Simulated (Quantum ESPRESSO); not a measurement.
# TiC: electronic free energy of the static lattice less the lowest against volume, fitted and tested on a withheld row

The database entry behind the starting cell differs from later determinations by our own check (0.1 to 0.3 % short, probably kX units), so it need not match the best structure at ambient conditions.

System: TiC, 1 Ti and 1 C in the cell, space group Fm-3m. From the study “TiC (Fm-3m): pressure coefficients of the zone-centre modes”.

Method: DFT LDA, scalar-relativistic, plane waves, PseudoDojo norm-conserving pseudopotentials (Quantum ESPRESSO 7.5). Settings shared by all rows: cutoff 92 Ry, 16×16×16 k-mesh, Marzari-Vanderbilt occupations, smearing width 0.02 Ry, SCF threshold 1.00e-12 Ry.

Each row is one run; the cell is scaled evenly and the fractional positions agree within 0.0002.

The table, with one value held back (times on 4 MPI ranks of Arm Neoverse V1, shared host):

| volume (Å³/atom) | electronic free energy of the static lattice less the lowest (meV/atom) | time |
| --- | --- | --- |
| 9.0967 | 34.85 | 28 s |
| 9.2007 | 23.16 | 29 s |
| 9.3107 | ? | 27 s |
| 9.4274 | 6.28 | 28 s |
| 9.5515 | 1.64 | 31 s |
| 9.6834 | 0.00 | 31 s |
| 9.8263 | 1.79 | 29 s |

Q: What electronic free energy of the static lattice less the lowest should the row at volume = 9.3107 Å³/atom hold? Fit a suitable law to the other rows.

**Law.** Energy against volume follows the Birch–Murnaghan form, which is a polynomial in the Eulerian strain: third order, a cubic in t = (V/9.4274)^(−2/3) − 1. In symbols, E = c0 + c1 t + c2 t² + c3 t³, with electronic free energy of the static lattice less the lowest in meV/atom.

**Fit.** Least squares on 6 rows gives c0 = 6.277, c1 = 706.664, c2 = 19892.9 and c3 = 125.198.

| volume (Å³/atom) | t | computed | fit | computed − fit |
| --- | --- | --- | --- | --- |
| 9.0967 | 0.024091 | 34.85 | 34.849 | 0.001 |
| 9.2007 | 0.01636 | 23.16 | 23.162 | -0.002 |
| 9.4274 | 0 | 6.28 | 6.277 | 0.003 |
| 9.5515 | -0.0086807 | 1.64 | 1.642 | -0.002 |
| 9.6834 | -0.017703 | 0.00 | 0.001 | -0.001 |
| 9.8263 | -0.02725 | 1.79 | 1.790 | 0.000 |

The slope vanishes at t = -0.01776, so the minimum lies at V = 9.4274 × (1 + t)^(−3/2) = 9.684 Å³/atom. There B = V d²E/dV² = (4/9)(1 + t)² (d²E/dt²) / V = 282 GPa.

**Prediction.** At volume = 9.3107 Å³/atom, t = 0.0083386, so the law predicts 13.553 meV/atom. The computed value is 13.55 meV/atom, within one unit of its last digit of the prediction. The row lies between fitted rows, so this is an interpolation. The miss is of the size of the rounding of the printed values.

[Hosts, paths, dates, database ids (printed as entryN), source tags and the programs' standing remarks are cut or masked in the printed files.]
